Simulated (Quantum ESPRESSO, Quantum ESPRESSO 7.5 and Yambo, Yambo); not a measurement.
# How the form of the self-energy moves the gap of WSeS (2H monolayer (Janus))

Aim: compare treatments of exchange, screening and correlation for the gap of WSeS (2H monolayer (Janus)).

Program: Quantum ESPRESSO 7.5 and Yambo 5.3.0. Level of theory: PBE and many-body steps on it, plane waves. Results are calculated unless marked as measured.

**The experiments to reproduce.**

- Gap 1.84 eV: optical gap, neutral exciton emission from PL; photoluminescence; 300 K; monolayer (non-encapsulated monolayer on SiO2/Si) (“The Defects Genome of 2D Janus Transition Metal Dichalcogenides”, 2024, arxiv:2403.06165).

**1. Set-up**

The cell holds 3 atoms: 1 W, 1 S and 1 Se. Cell: a = 3.253 Å, b = 3.253 Å, c = 16.000 Å, α = 90.0°, β = 90.0°, γ = 120.0°. Vacuum lies along c.

The structure was relaxed with PBE. The runs that relaxed it are not among those shown. Spin-orbit coupling is left out unless a step names it.

**2. Empty states on the mesh, 9×9×1 mesh, 306 bands**

This step: Quantum ESPRESSO 7.5; DFT, PBE, plane waves, norm-conserving pseudopotentials.

The sums over transitions need many empty states on a uniform mesh; this step solves for them.

pw.in reads:

```
&control
  calculation = 'nscf'
  prefix = 'x'
  outdir = 'o'
  pseudo_dir = 'pseudo'
/
&system
  ibrav = 0
  nat = 3
  ntyp = 3
  ecutwfc = 104.0
  nbnd = 306
  force_symmorphic = .true.
/
&electrons
  conv_thr = 1e-9
  electron_maxstep = 80
  diago_full_acc = .true.
  diago_thr_init = 5e-6
/
ATOMIC_SPECIES
  W 183.84 W.upf
  S 32.06 S.upf
  Se 78.971 Se.upf
CELL_PARAMETERS angstrom
  3.2527332703 -0.0000000001 0.0000000000
  -1.6263666351 2.8169496438 0.0000000000
  0.0000000000 0.0000000000 16.0000000000
ATOMIC_POSITIONS crystal
  W 0.3333333333 0.6666666667 0.5036869170
  S 0.6666666667 0.3333333333 0.5997416528
  Se 0.6666666667 0.3333333333 0.3965714302
K_POINTS automatic
  9 9 1 0 0 0
```

Run with:

```sh
OMP_NUM_THREADS=1 mpirun -n 8 pw.x -nk 4 -in pw.in > pw.out
```

What it wrote:

```text
Program PWSCF v.7.5 starts

     This program is part of the open-source Quantum ESPRESSO suite
     for quantum simulation of materials; please cite
         "P. Giannozzi et al., J. Phys.:Condens. Matter 21 395502 (2009);
         "P. Giannozzi et al., J. Phys.:Condens. Matter 29 465901 (2017);
         "P. Giannozzi et al., J. Chem. Phys. 152 154105 (2020);
     in publications or presentations arising from this work. More details at

     Atomic positions and unit cell read from directory:
     o/x.save/

     Message from routine setup:
[...]
-206.3351-145.8337-145.8337-145.7892 -72.5194 -46.0290 -46.0268 -45.9910
[...]
29.5748  29.7646  30.0586  30.1972  30.3336  30.5645  31.2060  31.4125
     [... 27 further rows ...]
    86.1444  86.3620  86.4191  86.8168  86.9991  87.2030  87.6324  87.7670
    88.0993  88.3402

          k = 0.0000 0.3849 0.0000 ( 17727 PWs)   bands (ev):

     [... further k-points ...]

     highest occupied, lowest unoccupied level (ev):     1.5289    3.2240

     XML data file, pseudopotentials, collected wavefunctions

=------------------------------------------------------------------------------=
   JOB DONE.
=------------------------------------------------------------------------------=
```

The job ended after 1.9 min (8 MPI ranks of Arm Neoverse V2, shared host; peak memory 2.3 GiB).

Numbers from this step:

- gap: 1.695 eV
- k of the valence top: 0.3333, 0.3333, 0
- k of the conduction bottom: 0.3333, 0.3333, 0
- least direct gap: 1.695 eV
- k points computed: 12
- lowest point of the top converged band, above the valence top: 85.7054 eV

On this mesh the gap is 1.695 eV.

The density comes from a self-consistent run that is not shown.

**3. Conversion and set-up**

This step: Yambo 5.3.0; conversion and set-up on PBE, plane waves, norm-conserving pseudopotentials.

The states are converted to the many-body program's format and the q mesh is built.

Run with:

```sh
(cd o/x.save; p2y > p2y.log; mv SAVE ../..); yambo > setup.log
```

What it wrote:

```text
 Yambo, version 5.3.0

 [02] CORE Variables Setup
 =========================

  [02.01] Unit cells
  ==================

  Cell kind             :  HCP
  Atoms in the cell     :  W  S  Se
  number of W  atoms    :  1
  number of S  atoms    :  1
  number of Se atoms    :  1

  List of atomic masses
  Mass of W     :  183.8400
  Mass of S     :  32.06000
  Mass of Se    :  78.97100

  List of atomic coordinates    : [cc]
  W1       : -0.24435E-09   3.5488       15.229      order 1
  S1       :   3.07339   1.77442  18.13356  order 2
[...]
K/Q-points units:
 rlu = crystal or reduced units; cc = cartesian coordinates; iku = interal k-units

 Q [ 1]         [rlu]:  0.000000  0.000000  0.000000
 Q [ 2]         [rlu]: -0.10950E-17  0.11111       0.0000
 Q [ 3]         [rlu]: -0.21901E-17  0.22222       0.0000
[...]
Q [ 8]         [rlu]:  0.111111  0.333333  0.000000
 Q [ 9]         [rlu]:  0.111111  0.444444  0.000000
 Q [10]         [rlu]:  0.222222  0.222222  0.000000
 Q [11]         [rlu]:  0.222222  0.333333  0.000000
 Q [12]         [rlu]:  0.333333  0.333333  0.000000

  [03.01] X indexes
  =================

   [03.01.01] Sigma indexes
   ========================

 [06] Game Over & Game summary
```

Hardware: 1 MPI rank.

**4. G0W0, Godby-Needs plasmon pole**

Now the one-shot GW correction: screening in the RPA, then the self-energy of the levels asked for.

This step: G0W0 on PBE, plane waves, norm-conserving pseudopotentials.

gw2.in reads:

```
HF_and_locXC
gw0
dyson
ppa
em1d
rim_cut
rim_w
RandQpts= 3000000
RandGvec= 100 RL
CUTGeo= "slab z"
RandGvecW= 9 RL
EXXRLvcs= 104 Ry
VXCRLvcs= 416 Ry
Chimod= "HARTREE"
% BndsRnXp
 1 | 154 |
%
NGsBlkXp= 10.5 Ry
% LongDrXp
 1 | 1 | 0 |
%
% GbndRnge
 1 | 154 |
%
DysSolver= "n"
ExtendOut
PPAPntXp= 27.21138 eV
% QPkrange
 12 | 12 | 21 | 24 |
 1 | 1 | 21 | 24 |
%
```

Run with:

```sh
OMP_NUM_THREADS=1 mpirun -n 8 yambo -F gw2.in -J gw2 -C gw2 > gw2.log
```

What it wrote:

```text
 Yambo, version 5.3.0

 [02] CORE Variables Setup
 =========================

  [... cell, symmetries and grids as in the set-up ...]

  [02.05] Energies & Occupations
  ==============================

  [X] === General ===
  [X] Electronic Temperature                        :  0.000000  0.000000 [eV K]
  [X] Bosonic    Temperature                        :  0.000000  0.000000 [eV K]
  [X] Finite Temperature mode                       : no
  [X] El. density                                   :  0.30013E+24 [cm-3]
  [X] Fermi Level                                   :  1.528909 [eV]

  [X] === Gaps and Widths ===
  [X] Conduction Band Min                           :  1.695089 [eV]
  [X] Valence Band Max                              :  0.000000 [eV]
  [X] Filled Bands                                  :  22
  [X] Empty Bands                                   :   23  306
  [X] Direct Gap                                    :  1.695089 [eV]
  [X] Direct Gap localized at k                     :  12
  [X] Indirect Gap                                  :  1.695089 [eV]
  [X] Indirect Gap between kpts                     :  12  12
  [X] Last valence band width                       :  1.114497 [eV]
  [X] 1st conduction band width                     :  1.200695 [eV]

 [03] Transferred momenta grid and indexing
 ==========================================

 IBZ Q-points                                      :  12
 BZ  Q-points                                      :   81

 K/Q-points units:
 rlu = crystal or reduced units; cc = cartesian coordinates; iku = interal k-units

 Q [ 1]         [rlu]:  0.000000  0.000000  0.000000
 Q [ 2]         [rlu]: -0.10950E-17  0.11111       0.0000
 Q [ 3]         [rlu]: -0.21901E-17  0.22222       0.0000
 Q [ 4]         [rlu]: -0.32851E-17  0.33333       0.0000
 Q [ 5]         [rlu]: -0.43802E-17  0.44444       0.0000
 Q [ 6]         [rlu]:  0.111111  0.111111  0.000000
 Q [ 7]         [rlu]:  0.111111  0.222222  0.000000
 Q [ 8]         [rlu]:  0.111111  0.333333  0.000000
 Q [ 9]         [rlu]:  0.111111  0.444444  0.000000
 Q [10]         [rlu]:  0.222222  0.222222  0.000000
 Q [11]         [rlu]:  0.222222  0.333333  0.000000
 Q [12]         [rlu]:  0.333333  0.333333  0.000000

 [04] Coloumb potential Random Integration (RIM)
 ===============================================

 Performing RIM of v_slab

  [04.01] RIM initialization
  ==========================

  * Diagonal components only detected *

  8 x (sBL volume)        :  0.024763 [a.u.]
  sBZ random points       :  3000000
  Points outside the sBZ  :  24001124
  RL volume               :  0.250724 [a.u.]
  Integrated volume       :  0.250712 [a.u.]

  [04.02] RIM integrals
  =====================

  Gamma point sphere radius             :  0.030794 [a.u.]
  Points outside the sphere             :  2398760
  [Int_sBZ(q=0) 1/q^2]*(Vol_sBZ)^(-1/3) =:  7.357150
                                 should be <:  7.795600

  Summary of Coulomb integrals for non-metallic bands |Q|[au] RIM/Bare

  Q [1] 0.100000E-4 0.943757 * Q [2] 0.131147 0.942921
  Q [6] 0.227154 1.006195 * Q [3] 0.262295 1.011780
  Q [7] 0.346983 1.013898 * Q [4] 0.393442 1.012651
  Q [10] 0.454308 1.010565 * Q [8] 0.472858 1.009976
  Q [5] 0.524589 1.008438 * Q [11] 0.571658 1.007234
  Q [9] 0.600993 1.006606 * Q [12] 0.681461 1.005180
  Non-periodic chartesian directions : none
  Optical renormalization            :  30.23562 [au]
  Polarizability dimension           : length

 [05] Coloumb potential CutOffslab
 =================================

 Cut directionsZ
 Slab Cutoff:Z
 Symmetry test passed : yes

 [WARNING] [Xp] User bands 1-154 break level degeneracy

 [06] Dipoles
 ============

  [06.01] Setup: observables and procedures
  =========================================

  [WARNING] [x,Vnl] slows the Dipoles computation. To neglect it rename the ns.kb_pp file

 [07] Dynamic Dielectric Matrix (PPA)
 ====================================

 [SLK-Inversion]  Pools        :  2
 [SLK-Inversion]  BLACS grid   :  2  2

[...]
<22|nlXC|22> = -15.26994 -0.87168E-17 <22|lXC|22> = -14.41460  0.18882E-15
 <23|nlXC|23> = -10.68937 -0.19170E-18 <23|lXC|23> = -15.24492  0.56645E-15
 <24|nlXC|24> = -10.68937  0.30660E-17 <24|lXC|24> = -15.24492  0.18882E-15

  Corrections @ K [12] :  [eV]
 <21|nlXC|21> = -17.53484  0.21077E-16 <21|lXC|21> = -14.55875  0.000000
 <22|nlXC|22> = -15.54780  0.65068E-17 <22|lXC|22> = -15.22336 -0.47204E-16
 <23|nlXC|23> = -12.04278  0.38782E-17 <23|lXC|23> = -16.25875  0.000000
 <24|nlXC|24> = -9.573519 -0.97433E-18 <24|lXC|24> = -14.44130  0.000000

  [08.01] Hartree-Fock occupations report
  =======================================

  [Hartree-Fock] === General ===
  [Hartree-Fock] Electronic Temperature             :  0.000000  0.000000 [eV K]
  [Hartree-Fock] Bosonic    Temperature             :  0.000000  0.000000 [eV K]
  [Hartree-Fock] Finite Temperature mode            : no
  [Hartree-Fock] El. density                        :  0.30013E+24 [cm-3]
  [Hartree-Fock] Fermi Level                        :  1.528909 [eV]

  [Hartree-Fock] === Gaps and Widths ===
  [Hartree-Fock] Conduction Band Min                :  1.890833 [eV]
  [Hartree-Fock] Valence Band Max                   : -0.160653 [eV]
  [Hartree-Fock] Filled Bands                       :  22
  [Hartree-Fock] Empty Bands                        :   23  306
  [Hartree-Fock] Direct Gap                         :  2.467811 [eV]
  [Hartree-Fock] Direct Gap localized at k          :  11
  [Hartree-Fock] Indirect Gap                       :  2.051486 [eV]
  [Hartree-Fock] Indirect Gap between kpts          :   2   7
  [Hartree-Fock] Last valence band width            :  0.953845 [eV]
  [Hartree-Fock] 1st conduction band width          :  5.560499 [eV]

 [09] Dyson equation: Newton solver
 ==================================

  [09.01] RIM-W interpolation
  ===========================

  [WARNING] RIM-W works only for 2D semiconductors with slab cutoff
  Found compatible q grid: 2D
  q_min[ 1 ]:  0.11111      0.50501E-11   0.0000     [rlu]
   0.111111  0.055556  0.000000 [iku]
  q_min[ 2 ]:  0.10950E-17  0.11111       0.0000     [rlu]
   0.39444E-11  0.11111       0.0000     [iku]
  G-vectors :   9
  G-vectors loaded:   61
  Number of interpolated frequencies:  2

  Evaluating coefficients q = 0
  Evaluating coefficients q = 0

  [09.02] RIM-W integrals
  =======================

  8 x (sBL volume)        :  0.024763 [a.u.]
  sBZ random points       :  3000000
  Points outside the sBZ  :  24001124
  RL volume               :  0.250724 [a.u.]
  Integrated volume       :  0.250712 [a.u.]

  [09.03] RIM integrals
  =====================

  Comparison between head Wc = W - v averages: < Wc > [au] RIM-W/RIM

   < -Wc [Q = 1] > 0.282283E-1 0.420033E-4 * < -Wc [Q = 2] > 0.005309 0.005195
   < -Wc [Q = 3] > 0.001116 0.001099 * < -Wc [Q = 4] > 0.405536E-3 0.402050E-3
   < -Wc [Q = 5] > 0.191296E-3 0.190232E-3 * < -Wc [Q = 6] > 0.001576 0.001548
   < -Wc [Q = 7] > 0.558515E-3 0.553024E-3 * < -Wc [Q = 8] > 0.252108E-3 0.250608E-3
   < -Wc [Q = 9] > 0.132862E-3 0.132307E-3 * < -Wc [Q = 10] > 0.280351E-3 0.278659E-3
   < -Wc [Q = 11] > 0.152692E-3 0.152077E-3 * < -Wc [Q = 12] > 0.944299E-4 0.941478E-4

  Comparison between head Wc = W - v averages: < Wc > [au] RIM-W/RIM

   < -Wc [G = 1,G`=0] > 0.282283E-1 0.420033E-4 * < -Wc [G = 2,G`=0] >-0.001316 0.000000
   < -Wc [G = 3,G`=0] >-0.001316 0.000000 * < -Wc [G = 4,G`=0] >-0.107584E-4  0.00000
   < -Wc [G = 5,G`=0] >-0.107580E-4  0.00000 * < -Wc [G = 6,G`=0] > 0.102374E-3  0.00000
   < -Wc [G = 7,G`=0] > 0.102374E-3  0.00000 * < -Wc [G = 8,G`=0] >-0.117332E-4  0.00000
   < -Wc [G = 9,G`=0] >-0.117334E-4  0.00000

 [10] G0W0 (W PPA)
 =================

 [  GW  ] Bands range     :    1  154
 [GW/PPA] G damping       :  0.100000 [eV]

 QP @ state[ 1 ] K range:  1  1
 QP @ state[ 1 ] b range:  21  24
 QP @ state[ 2 ] K range:  12  12
 QP @ state[ 2 ] b range:  21  24

  Sc/G bands                                       :    1  154
  Sc/G damping                                     :  0.100000 ev
  Sc bands terminator                              : no
  Sx RL components                                 :  17607

  QP @ state[ 1 ] K range                          :  1  1
  QP @ state[ 1 ] b range                          :  21  24
  QP @ state[ 2 ] K range                          :  12  12
  QP @ state[ 2 ] b range                          :  21  24
  GF energies kind                                 : Perdew, Burke & Ernzerhof(X)+Perdew, Burke & Ernzerhof(C)
  GF WF`s kind                                     : Perdew, Burke & Ernzerhof(X)+Perdew, Burke & Ernzerhof(C)
  Xs energies kind                                 : Perdew, Burke & Ernzerhof(X)+Perdew, Burke & Ernzerhof(C)
  Xs WF`s kind                                     : Perdew, Burke & Ernzerhof(X)+Perdew, Burke & Ernzerhof(C)

 [14] Game Over & Game summary
```

Numbers from this step:

```yaml
g0w0_gap_on_the_points_computed: 2.662 eV
starting_gap_on_the_mesh: 1.695 eV
k_of_the_valence_top: 0.3333, 0.3333, 0
k_of_the_conduction_bottom: 0.3333, 0.3333, 0
least_direct_g0w0_gap_on_the_computed_points: 2.662 eV
z_at_the_valence_top: 0.7630
z_at_the_conduction_bottom: 0.7601
```

The gap on the mesh goes from 1.70 eV to 2.66 eV, a correction of +0.97 eV.

[end of part 1 of 2]

[Paths, hosts, dates, memory and timing lines, banners, echoed tables and standing remarks are left out of the program output.]

[Logs are printed without paths, hosts, clocks, repeated set-up lines and the standing remarks that a program may print on its own settings, such as how far it seeks lower states.]

[Runs of the session that timed out or met a known fault of the program may be left out.]

[Hosts, paths, dates, database ids (printed as entryN), source tags and the programs' standing remarks are cut or masked in the printed files.]
